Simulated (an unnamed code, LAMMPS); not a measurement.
**Molecular dynamics of amorphous Ge (61 atoms)**

Aim: follow amorphous Ge (61 atoms) for a short time with forces from DFT, then look at structure and electrons in the last frame.

Method: Kohn-Sham DFT, PBE, PAW (set soft_2), plane waves, in the unnamed code.

## 1. Set-up

The cell holds 61 atoms: 61 Ge. Cell: a = 11.207 Å, b = 11.207 Å, c = 11.207 Å, α = 90.0°, β = 90.0°, γ = 90.0°. 61 atoms (61 Ge) placed at random at 5.23 g/cm³, melted at 3500 K for 10 ps at fixed volume with the Tersoff potential (Tersoff, Phys. Rev. B 39, 5566 (1989)). Quenched from 3500 K to 300 K at 6 K/ps and fixed volume, annealed at 1300 K for 20 ps, held 5 ps.

What the set-up can't give: The quench rate of 6 K/ps far exceeds what a furnace or splat quench reaches, so expect more defects and frozen-in strain than in a real sample. The network of bonds at the start is that of the classical potential that made the cell. Only the Γ point is sampled, in a cell whose shortest periodic width is 11 Å.

## 2. How the cell was made

A classical potential supplies the starting structure, since it reaches far longer times than DFT.

This step: classical MD, Tersoff potential (Tersoff, Phys. Rev. B 39, 5566 (1989)) (LAMMPS 22 Jul 2025 - Update 4).

File in.lmp:

```
# melt-quench of Ge61
units metal
atom_style atomic
boundary p p p
region box block 0 11.2075 0 11.2075 0 11.2075
create_box 1 box
mass 1 72.6300   # Ge
create_atoms 1 random 61 250106 NULL overlap 2.05 maxtry 2000
pair_style tersoff
pair_coeff * * SiCGe.tersoff Ge
neigh_modify delay 0 every 1 check yes
thermo_style custom step time temp pe press density
thermo_modify norm yes
timestep 0.001
thermo 100
min_style cg
minimize 1e-4 1e-4 200 2000
reset_timestep 0
velocity all create 3500 250107 mom yes dist gaussian
fix lim all nve/limit 0.05
fix lan all langevin 3500 3500 0.1 250108 zero yes
thermo 500
run 1000 post no
unfix lim
unfix lan
thermo 1666
fix md all nvt temp 3500 3500 0.1
run 10000 post no
unfix md
thermo 53333
fix md all nvt temp 3500 300 0.1
run 533333 post no
unfix md
thermo 2500
# [... 8 lines left out ...]
fix md all nvt temp 1300 300 0.1
run 10000 post no
unfix md
thermo 2500
fix md all nvt temp 300 300 0.1
run 5000 post no
unfix md
write_dump all custom glass.dump id type xs ys zs modify sort id
```

On the command line:

```bash
lmp -in in.lmp -log none -nocite
```

Numbers of over 12 decimals in the logs are rounded to 6 here.

The program printed:

```text
LAMMPS (22 Jul 2025 - Update 4)
Created orthogonal box = (0 0 0) to (11.2075 11.2075 11.2075)
Created 61 atoms
   Step          Time           Temp          PotEng         Press         Density
         0   0              0             -1.8434825      99794.154      5.2259915
        35   0.035          0             -2.9531027      15930.063      5.2259915
Loop on 1 MPI rank(s) for 35 steps with 61 atoms
Minimization stats:
  Stopping criterion = energy tolerance
  Energy initial, next-to-last, final =
     -1.84348252790182  -2.95309510376396  -2.95310274129383
  Force two-norm initial, final = 57.227927 1.4312402
[... 37 lines left out ...]
[... 8 lines left out ...]
Loop on 1 MPI rank(s) for 20000 steps with 61 atoms
   Step          Time           Temp          PotEng         Press         Density
[... 4 lines left out ...]
Loop on 1 MPI rank(s) for 10000 steps with 61 atoms
   Step          Time           Temp          PotEng         Press         Density
    579333   579.333        313.33382     -3.5155761      1945.6595      5.2259915
    580000   580            266.58034     -3.5111098      658.09886      5.2259915
    582500   582.5          305.73342     -3.5089515     -2200.3756      5.2259915
    584333   584.333        351.91563     -3.5081375     -4228.0718      5.2259915
Loop on 1 MPI rank(s) for 5000 steps with 61 atoms
```

## 3. Dynamics started at 600 K

Without a thermostat the total energy must stay constant, which tests forces and time step. The time step is 2.0 fs.

File input.yaml:

```yaml
crystal:
  lattice:
    - [11.2075, 0.0, 0.0]
    - [0.0, 11.2075, 0.0]
    - [0.0, 0.0, 11.2075]
  atoms:
    - { symbol: Ge, position: [0.99336, 0.11111, 0.99701] }
    - { symbol: Ge, position: [0.00158, 0.39565, 0.72721] }
    - { symbol: Ge, position: [0.0853, 0.02433, 0.80304] }
    - { symbol: Ge, position: [0.71982, 0.93052, 0.69097] }
    - { symbol: Ge, position: [0.02948, 0.99053, 0.368] }
    - { symbol: Ge, position: [0.79736, 0.40852, 0.81439] }
    - { symbol: Ge, position: [0.75011, 0.13555, 0.56656] }
    - { symbol: Ge, position: [0.47053, 0.75215, 0.31963] }
    - { symbol: Ge, position: [0.1902, 0.56939, 0.25293] }
    - { symbol: Ge, position: [0.97639, 0.46871, 0.5235] }
    - { symbol: Ge, position: [0.58398, 0.57285, 0.57871] }
    - { symbol: Ge, position: [0.34692, 0.41563, 0.34254] }
    - { symbol: Ge, position: [0.67339, 0.58482, 0.77128] }
    - { symbol: Ge, position: [0.48284, 0.37351, 0.63267] }
    - { symbol: Ge, position: [0.8076, 0.73372, 0.39761] }
    - { symbol: Ge, position: [0.4993, 0.95294, 0.10715] }
    - { symbol: Ge, position: [0.29337, 0.35179, 0.745] }
    - { symbol: Ge, position: [0.51627, 0.45359, 0.2183] }
    - { symbol: Ge, position: [0.97989, 0.82146, 0.48681] }
    - { symbol: Ge, position: [0.42394, 0.06741, 0.9187] }
    - { symbol: Ge, position: [0.56315, 0.8226, 0.58427] }
    - { symbol: Ge, position: [0.50892, 0.38047, 0.01658] }
    - { symbol: Ge, position: [0.63092, 0.19265, 0.38693] }
    - { symbol: Ge, position: [0.35678, 0.89705, 0.62616] }
    - { symbol: Ge, position: [0.06562, 0.54252, 0.88274] }
    - { symbol: Ge, position: [0.49334, 0.55409, 0.89224] }
    - { symbol: Ge, position: [0.2329, 0.04705, 0.34396] }
    - { symbol: Ge, position: [0.54444, 0.75926, 0.99079] }
    - { symbol: Ge, position: [0.12804, 0.1966, 0.66933] }
    - { symbol: Ge, position: [0.19226, 0.75739, 0.13265] }
    - { symbol: Ge, position: [0.43314, 0.2594, 0.46425] }
    - { symbol: Ge, position: [0.2852, 0.93178, 0.82254] }
    - { symbol: Ge, position: [0.85818, 0.4233, 0.18097] }
    - { symbol: Ge, position: [0.76406, 0.14234, 0.01064] }
    - { symbol: Ge, position: [0.92585, 0.99148, 0.17638] }
    - { symbol: Ge, position: [0.19151, 0.25638, 0.28549] }
    - { symbol: Ge, position: [0.26965, 0.58403, 0.80944] }
    - { symbol: Ge, position: [0.65403, 0.26967, 0.7304] }
    - { symbol: Ge, position: [0.63735, 0.87725, 0.38074] }
    - { symbol: Ge, position: [0.27184, 0.6844, 0.6089] }
    - { symbol: Ge, position: [0.76776, 0.52464, 0.46781] }
    - { symbol: Ge, position: [0.97195, 0.79043, 0.09282] }
    - { symbol: Ge, position: [0.63989, 0.08951, 0.84518] }
    - { symbol: Ge, position: [0.8288, 0.64401, 0.18446] }
    - { symbol: Ge, position: [0.15141, 0.25354, 0.06536] }
    - { symbol: Ge, position: [0.98766, 0.3311, 0.34846] }
    - { symbol: Ge, position: [0.30029, 0.09946, 0.53888] }
    - { symbol: Ge, position: [0.31105, 0.75564, 0.95114] }
    - { symbol: Ge, position: [0.69665, 0.38947, 0.32189] }
    - { symbol: Ge, position: [0.06962, 0.45906, 0.09223] }
    - { symbol: Ge, position: [0.94807, 0.73618, 0.88003] }
    - { symbol: Ge, position: [0.95512, 0.87979, 0.71121] }
    - { symbol: Ge, position: [0.72954, 0.78423, 0.86103] }
    - { symbol: Ge, position: [0.73958, 0.35283, 0.01106] }
    - { symbol: Ge, position: [0.95832, 0.16407, 0.4859] }
    - { symbol: Ge, position: [0.33805, 0.26278, 0.9416] }
    - { symbol: Ge, position: [0.68501, 0.04051, 0.21528] }
    - { symbol: Ge, position: [0.11142, 0.6372, 0.46568] }
    - { symbol: Ge, position: [0.59287, 0.6448, 0.16891] }
    - { symbol: Ge, position: [0.40474, 0.60176, 0.45708] }
    - { symbol: Ge, position: [0.32731, 0.88811, 0.22865] }
kpoints:
  mp_grid: { grid: [1, 1, 1] }
hamiltonian:
  xc: pbe
scf:
  occupations: { method: gaussian, width: 0.05 }
output:
  forces: true
md:
  timestep: 2.0
  n_steps: 67
  ensemble: nve
  temperature: 600
  initial_velocities: maxwell_boltzmann
  seed: 4585
```

On the command line:

```bash
dft run input.yaml --threads 4 --pin off --max-ram 8192MiB --backend cpu --events-out ev --progress --plain --runs-dir out
```

The program printed:

```text
Warning: md: disabling space-group detection — thermal motion breaks the input geometry's symmetry, so no spatial operation reduces the k-mesh or symmetrises the density; time reversal is kept, so that k and −k are solved as one point where they differ and the mesh holds both, and exact exchange and, on two spinor components, a DFT+U term hold to it where the run has them: [...]
Engine: dft, aarch64-unknown-linux-gnu
Pseudopotentials: kind: paw
Pseudopotential: Ge, paw, valence charge 14, recommended cutoff 420 eV (normal), Ge.paw
Functional definition: PBE
  parameter kappa = 0.804
  parameter beta = 0.066725
  exchange = pbe_x(kappa = kappa, mu = beta*pi^2/3)
  correlation = pbe_c(beta = beta)
Crystal: 61 atoms, lattice volume = 1407.752 Å³
Basis set: ecut = 420 eV, 27609 PW (Γ), exchange–correlation on 150×150×150 points (8 copies of the dense FFT grid, shifted against one another)
Bands: 513, of which v1, the nominal top of the filled ones, is band 427 counted from 1 (426 counted from 0)
Symmetry: 1 space group operations
k-points: 1
Non-local potential: Ge, projectors of the file, l = 0: 2, l = 1: 2, l = 2: 3, l = 3: 1
PAW form: soft (Blöchl's): semilocal exchange-correlation on the pseudo side does not see the compensation charge
PAW one-centre angular grid: Ge, 590 points (default); XC on 64 Gauss nodes
Initial density: superposition of atomic densities (neutral atoms: chi_scale 0, normalization atom), corrected by the library's trained network
Initial wavefunctions: pseudopotential atomic-orbital guess
Functional: x = pbe(κ = 0.804, μ = 0.219515), c = pbe(β = 0.066725)
SCF iter   1: F=—  HF=-261976.542945 eV  |F-HF|=—  |Δ(HF+E_count)|=         —  Δρ=4.29e-3  dr2=1.03e0  ethr=1.77e-3  ⟨swp⟩=5.0  Hψ=1683  notcnv=0  defer=46
preconditioner: auto → LDOS  [insulator: Δε(μ)=0.110 eV  Ē_g=22.166 eV  σ=0.050 eV  W_gap=0.88  n_scr=388 (ndim 8)  ℏωp=28.9 eV  f_vac=0.081  D(μ)=13.42/eV (n_scr^D=56)  ε∞_Penn≈2.7  β→1.0]
SCF iter   2: F=—  HF=-261976.442843 eV  |F-HF|=—  |Δ(HF+E_count)|=   1.00e-1  Δρ=2.81e-3  dr2=4.80e-1  ethr=1.21e-4  ⟨swp⟩=3.0  Hψ=1023  notcnv=0  defer=80
SCF iter   3: F=—  HF=-261976.357560 eV  |F-HF|=—  |Δ(HF+E_count)|=   8.53e-2  Δρ=7.00e-4  dr2=2.98e-2  ethr=5.62e-5  ⟨swp⟩=3.0  Hψ=866  notcnv=0  defer=80
SCF iter   4: F=—  HF=-261976.353695 eV  |F-HF|=—  |Δ(HF+E_count)|=   3.86e-3  Δρ=2.26e-4  dr2=1.85e-3  ethr=3.49e-6  ⟨swp⟩=2.0  Hψ=571  notcnv=0  defer=80
SCF iter   5: F=—  HF=-261976.353567 eV  |F-HF|=—  |Δ(HF+E_count)|=   1.28e-4  Δρ=8.60e-5  dr2=2.65e-4  ethr=2.17e-7  ⟨swp⟩=2.0  Hψ=572  notcnv=0  defer=80
SCF iter   6: F=—  HF=-261976.353568 eV  |F-HF|=—  |Δ(HF+E_count)|=   4.91e-7  Δρ=3.21e-5  dr2=3.42e-5  ethr=3.11e-8  ⟨swp⟩=2.0  Hψ=859  notcnv=0  defer=80
SCF iter   7: F=—  HF=-261976.352610 eV  |F-HF|=—  |Δ(HF+E_count)|=   9.58e-4  Δρ=1.27e-5  dr2=4.88e-6  ethr=4.01e-9  ⟨swp⟩=2.0  Hψ=939  notcnv=0  defer=80
SCF iter   8: F=—  HF=-261976.352609 eV  |F-HF|=—  |Δ(HF+E_count)|=   4.86e-7  Δρ=4.80e-6  dr2=7.33e-7  ethr=5.71e-10  ⟨swp⟩=2.0  Hψ=859  notcnv=0  defer=80
SCF iter   9: F=—  HF=-261976.352609 eV  |F-HF|=—  |Δ(HF+E_count)|=   2.70e-8  Δρ=1.93e-6  dr2=1.07e-7  ethr=8.58e-11  ⟨swp⟩=2.0  Hψ=687  notcnv=0  defer=80
SCF iter  10: F=-261976.352609 eV  HF=-261976.352609 eV  |F-HF|=1.12e-8  |Δ(HF+E_count)|=   1.75e-9  Δρ=6.78e-7  dr2=1.47e-8  ethr=7.14e-12  ⟨swp⟩=3.0  Hψ=1370  notcnv=0
SCF 1 converged in 10 iterations: F = -261976.352609 eV  dr2 = 1.47e-8
  greatest PAW one-centre occupation: 0.998 electrons in one spin orbital (limit 2), on the Ge atom at site 59 (counted from 0), in its partial waves of l = 2
md step     0: t =     0.00 fs  T =   600.0 K  F+E_penalty+E_count = -261976.35260917 eV  E_kin = 4.653360 eV  conserved = -261971.69924921 eV  (10 SCF iters)
[... from here on, the SCF cycles and remarks between the steps are left out ...]
md step     1: t =     2.00 fs  T =   596.6 K  F+E_penalty+E_count = -261976.32594345 eV  E_kin = 4.626802 eV  conserved = -261971.69914173 eV  (7 SCF iters)
md step     2: t =     4.00 fs  T =   590.8 K  F+E_penalty+E_count = -261976.28125165 eV  E_kin = 4.582265 eV  conserved = -261971.69898671 eV  (8 SCF iters)
md step     3: t =     6.00 fs  T =   583.1 K  F+E_penalty+E_count = -261976.22084881 eV  E_kin = 4.522056 eV  conserved = -261971.69879237 eV  (8 SCF iters)
md step     4: t =     8.00 fs  T =   573.7 K  F+E_penalty+E_count = -261976.14768466 eV  E_kin = 4.449118 eV  conserved = -261971.69856631 eV  (8 SCF iters)
md step     5: t =    10.00 fs  T =   563.1 K  F+E_penalty+E_count = -261976.06520387 eV  E_kin = 4.366885 eV  conserved = -261971.69831848 eV  (3 SCF iters)
md step     6: t =    12.00 fs  T =   551.7 K  F+E_penalty+E_count = -261975.97718337 eV  E_kin = 4.279123 eV  conserved = -261971.69806049 eV  (3 SCF iters)
md step     7: t =    14.00 fs  T =   540.2 K  F+E_penalty+E_count = -261975.88754658 eV  E_kin = 4.189741 eV  conserved = -261971.69780603 eV  (3 SCF iters)
md step     8: t =    16.00 fs  T =   529.0 K  F+E_penalty+E_count = -261975.80015832 eV  E_kin = 4.102589 eV  conserved = -261971.69756964 eV  (3 SCF iters)
md step     9: t =    18.00 fs  T =   518.5 K  F+E_penalty+E_count = -261975.71860940 eV  E_kin = 4.021245 eV  conserved = -261971.69736465 eV  (3 SCF iters)
md step    10: t =    20.00 fs  T =   509.2 K  F+E_penalty+E_count = -261975.64600566 eV  E_kin = 3.948802 eV  conserved = -261971.69720355 eV  (8 SCF iters)
md step    11: t =    22.00 fs  T =   501.3 K  F+E_penalty+E_count = -261975.58478131 eV  E_kin = 3.887686 eV  conserved = -261971.69709564 eV  (4 SCF iters)
md step    12: t =    24.00 fs  T =   495.1 K  F+E_penalty+E_count = -261975.53655623 eV  E_kin = 3.839511 eV  conserved = -261971.69704539 eV  (4 SCF iters)
md step    13: t =    26.00 fs  T =   490.6 K  F+E_penalty+E_count = -261975.50205725 eV  E_kin = 3.805003 eV  conserved = -261971.69705408 eV  (3 SCF iters)
md step    14: t =    28.00 fs  T =   487.9 K  F+E_penalty+E_count = -261975.48111411 eV  E_kin = 3.783997 eV  conserved = -261971.69711736 eV  (2 SCF iters)
md step    15: t =    30.00 fs  T =   486.8 K  F+E_penalty+E_count = -261975.47273212 eV  E_kin = 3.775507 eV  conserved = -261971.69722482 eV  (3 SCF iters)
md step    16: t =    32.00 fs  T =   487.1 K  F+E_penalty+E_count = -261975.47523049 eV  E_kin = 3.777867 eV  conserved = -261971.69736349 eV  (3 SCF iters)
md step    17: t =    34.00 fs  T =   488.5 K  F+E_penalty+E_count = -261975.48642748 eV  E_kin = 3.788907 eV  conserved = -261971.69752037 eV  (3 SCF iters)
md step    18: t =    36.00 fs  T =   490.8 K  F+E_penalty+E_count = -261975.50384959 eV  E_kin = 3.806168 eV  conserved = -261971.69768171 eV  (3 SCF iters)
md step    19: t =    38.00 fs  T =   493.5 K  F+E_penalty+E_count = -261975.52494545 eV  E_kin = 3.827111 eV  conserved = -261971.69783420 eV  (2 SCF iters)
md step    20: t =    40.00 fs  T =   496.3 K  F+E_penalty+E_count = -261975.54728563 eV  E_kin = 3.849320 eV  conserved = -261971.69796575 eV  (7 SCF iters)
md step    21: t =    42.00 fs  T =   499.1 K  F+E_penalty+E_count = -261975.56873265 eV  E_kin = 3.870663 eV  conserved = -261971.69806930 eV  (3 SCF iters)
md step    22: t =    44.00 fs  T =   501.5 K  F+E_penalty+E_count = -261975.58756837 eV  E_kin = 3.889427 eV  conserved = -261971.69814162 eV  (3 SCF iters)
md step    23: t =    46.00 fs  T =   503.4 K  F+E_penalty+E_count = -261975.60257118 eV  E_kin = 3.904391 eV  conserved = -261971.69818020 eV  (3 SCF iters)
[...]
md step    60: t =   120.00 fs  T =   394.0 K  F+E_penalty+E_count = -261974.75275985 eV  E_kin = 3.055387 eV  conserved = -261971.69737250 eV  (7 SCF iters)
md step    61: t =   122.00 fs  T =   394.5 K  F+E_penalty+E_count = -261974.75694119 eV  E_kin = 3.059501 eV  conserved = -261971.69743990 eV  (3 SCF iters)
md step    62: t =   124.00 fs  T =   395.8 K  F+E_penalty+E_count = -261974.76716742 eV  E_kin = 3.069648 eV  conserved = -261971.69751991 eV  (3 SCF iters)
md step    63: t =   126.00 fs  T =   397.7 K  F+E_penalty+E_count = -261974.78211923 eV  E_kin = 3.084514 eV  conserved = -261971.69760572 eV  (3 SCF iters)
md step    64: t =   128.00 fs  T =   400.1 K  F+E_penalty+E_count = -261974.80038186 eV  E_kin = 3.102691 eV  conserved = -261971.69769073 eV  (3 SCF iters)
md step    65: t =   130.00 fs  T =   402.6 K  F+E_penalty+E_count = -261974.82053941 eV  E_kin = 3.122770 eV  conserved = -261971.69776981 eV  (3 SCF iters)
md step    66: t =   132.00 fs  T =   405.3 K  F+E_penalty+E_count = -261974.84125627 eV  E_kin = 3.143417 eV  conserved = -261971.69783919 eV  (3 SCF iters)
md step    67: t =   134.00 fs  T =   407.9 K  F+E_penalty+E_count = -261974.86133893 eV  E_kin = 3.163441 eV  conserved = -261971.69789779 eV  (6 SCF iters)
SCF converged after 6 iterations
Free energy (F): -261974.861339 eV
Harris-Foulkes:  -261974.861339 eV  (|F-HF|=1.99e-8)
Internal energy: -261974.857154 eV  (E = F + TS)
E sigma→0 (E₀):  -261974.859246 eV
Entropy (-TS):   -0.004185 eV (-0.069 meV/atom)
Fermi energy:    8.138949 eV
--- Per-component energies (eV) ---
  E_band       = -9284.452956
  E_kinetic    = 6776.491777
  E_local      = -153274.504002  (includes V_loc(G=0)·N_el)
  E_nonlocal   = 25462.156271
  E_hartree    = 67315.907259
  E_xc         = -4605.083118
  E_vxc        = -3931.702367  (∫ρ·V_xc dr)
  E_paw        = -123135.794073  (= ΣΔE_a)
  E_vpaw       = -18948.720821  (= ΣTr[D̂ρ^β])
  E_aug_tail   = 0.018870  (compensation charges beyond the density's cutoff)
  E_ewald      = -80514.050138
  E_smearing   = -0.004185  (= −TS)
  E_closure    = -0.000000  (closes the sum)
  Σ components = -261974.861339   (vs F -261974.861339, Δ=0.00e0)
--- Forces (eV/Å), atoms counted from 1 ---
  atom   1  Ge    -0.25994229    -0.17660846    -0.62454628
  atom   2  Ge    -0.52580672    -0.29347513    -0.04616085
  atom   3  Ge     0.31488516    -0.04450969     1.09072333
  atom   4  Ge    -0.43367521     0.76766620     1.37348125
  atom   5  Ge     0.72581501     0.73346906    -1.10610119
  atom   6  Ge     0.49384629     0.28250927    -0.46535463
  atom   7  Ge    -0.52475993     0.56493553    -0.18782489
  atom   8  Ge    -0.44695243     0.06940459    -0.20703873
  atom   9  Ge     0.54188373    -0.59401725    -0.25886876
  atom  10  Ge     0.26809809    -0.00862721    -0.29676369
  atom  11  Ge    -0.40652069    -0.38960090    -0.50828440
  atom  12  Ge     0.33983950     0.40357335     0.29709248
  atom  13  Ge    -0.21917005     0.20271449     0.52667437
  atom  14  Ge     0.12471372    -0.39914959    -1.16040590
[...]
atom  60  Ge    -0.64467572    -0.64974349    -0.09447587
  atom  61  Ge     0.20757848     0.16857966     0.77792042
  max |Σ_I F_I| component: 1.62e-5 eV/Å
--- MD trajectory: 67 steps, t = 0.0 → 134.0 fs ---
  final state: T = 407.9 K   F+E_penalty+E_count = -261974.86133893 eV   E_kin = 3.163441 eV
  conserved energy: peak-to-peak 2.204e-3 eV (3.613e-5 eV/atom) over 134.0 fs
```

Elapsed: 12 min, on 4 threads of Arm Neoverse V2, shared host; peak memory 2.3 GiB.

The program notes that it switched symmetry off.

Rows from the run:

| time (fs) | T (K) | potential (meV/atom) | conserved (meV/atom) |
| --- | --- | --- | --- |
| 0.0 | 600 | 0.0 | 0.00 |
| 8.0 | 574 | 3.4 | 0.01 |
| 18.0 | 518 | 10.4 | 0.03 |
| 26.0 | 491 | 13.9 | 0.04 |
| 36.0 | 491 | 13.9 | 0.03 |
| 44.0 | 501 | 12.5 | 0.02 |
| 54.0 | 505 | 12.1 | 0.02 |
| 62.0 | 501 | 12.6 | 0.02 |
| 72.0 | 496 | 13.3 | 0.02 |
| 80.0 | 491 | 13.9 | 0.02 |
| 90.0 | 474 | 16.0 | 0.02 |
| 98.0 | 448 | 19.3 | 0.02 |
| 108.0 | 412 | 23.9 | 0.03 |
| 116.0 | 396 | 26.0 | 0.03 |
| 126.0 | 398 | 25.7 | 0.03 |
| 134.0 | 408 | 24.4 | 0.02 |

Mean square displacement from the first frame to the last: Ge 0.12 Å².

Mean square displacement, Ge against time lag:

```csv
time lag (fs),"mean square displacement, Ge (Å²)"
2.0,6.5e-5
4.0,2.6e-4
6.0,5.8e-4
10.0,0.00160
12.0,0.00230
14.0,0.00312
18.0,0.00510
20.0,0.00626
24.0,0.00889
26.0,0.0103
28.0,0.0119
32.0,0.0153
34.0,0.0171
36.0,0.0190
40.0,0.0229
42.0,0.0250
46.0,0.0293
48.0,0.0315
50.0,0.0338
54.0,0.0383
56.0,0.0407
58.0,0.0430
62.0,0.0477
64.0,0.0501
68.0,0.0548
```

Over the second half of 134 fs the temperature averages 442 K, falling from about 494 to 400 K (means over the first and last quarter of that half). The conserved energy stays within 0.036 meV/atom, peak to peak. The atoms reach a mean square displacement of 0.12 Å² at the end; the farthest move is 0.70 Å. The mean temperature of 442 K lies well off the 600 K of the input: without a thermostat, part of the starting kinetic energy flows into potential energy (about half from a start near a minimum). The count of bonds goes from 126 in the first frame to 124 in the last, by one set of cutoffs: 3 pairs passed out of them and 1 came within. The run spans 0.13 ps, too short for its means to be equilibrium values.

(Part 1 of 2 ends here.)

[Logs are printed without paths, hosts, clocks, repeated set-up lines and the standing remarks that a program may print on its own settings, such as how far it seeks lower states.]

[Hosts, paths, dates, database ids (printed as entryN), source tags and the programs' standing remarks are cut or masked in the printed files.]
